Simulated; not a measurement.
Structural relaxation of a frame of liquid dimethyl carbonate from 300 K (108 atoms). The cell holds 108 atoms: 27 C, 27 O and 54 H. Its edges and angles: a = 10.785 Å, b = 10.785 Å, c = 10.785 Å, α = 90.0°, β = 90.0°, γ = 90.0°. 9 dimethyl carbonate placed at random, at 1.07 g/cm^3; overlaps pushed apart, then 10 ps at 400 K with MMFF94 bonds, angles, torsions, charges and radii (Halgren, J. Comput. Chem. 17, 490 (1996)) in harmonic and 12-6 forms. Snapshot after 20 ps at 300 K and fixed volume. The density is a measured one.; then relaxed. The calculation used Kohn-Sham DFT, r2SCAN+D3(BJ), PAW (set soft_2), plane waves, with cutoff 500 eV, 1×1×1 k-mesh, fixed occupations, threads 4, repeats 1×1×1 in one of its runs. The energy change in the relaxation is -53.1 meV/atom. The r.m.s. displacement is 0.796 Å. The largest displacement is 2.009 Å. The free energy per atom is -212.9690 eV/atom and the pressure is -0.4097 GPa. The r.m.s. force component is 0.006 eV/Å, the spacing of highest filled and lowest empty level is 6.273 eV and the wall time of the 3 DFT runs is 3.7 min. It took 3 runs, 3.7 min in all on 4 threads of AMD EPYC 9R45, shared host (the runs of this entry). Relaxation lowers the energy by 53.1 meV/atom and moves atoms by 0.80 Å r.m.s.; the r.m.s. force component goes from 1.0 to 0.006 eV/Å, the pressure goes from -1.4 to -0.41 GPa, and the gap from 5.97 to 6.27 eV. By the final cutoffs no bond was broken or made. From the first step to the last the energy fell by 5.735 eV, and the largest move was 2.01 Å (H91). One k-point samples the zone, so gaps and level spacings can miss the band edges. The program's warnings: dispersion damping borrowed and xc potential rough in thin density. Between filled and empty levels lie 6.27 eV (at Γ alone); a semilocal functional tends to put such gaps too low. In a disordered cell it changes from sample to sample and from frame to frame. Only the Γ point is sampled, in a cell whose shortest periodic width is 11 Å.

[Hosts, paths, dates, database ids (printed as entryN), source tags and the programs' standing remarks are cut or masked in the printed files.]

[The MMFF94 radii named for the starting cell were scaled by 0.96; in molecules described by MMFF94, hydrogen bound to N, O or S took a small fixed 12-6 site in their place.]
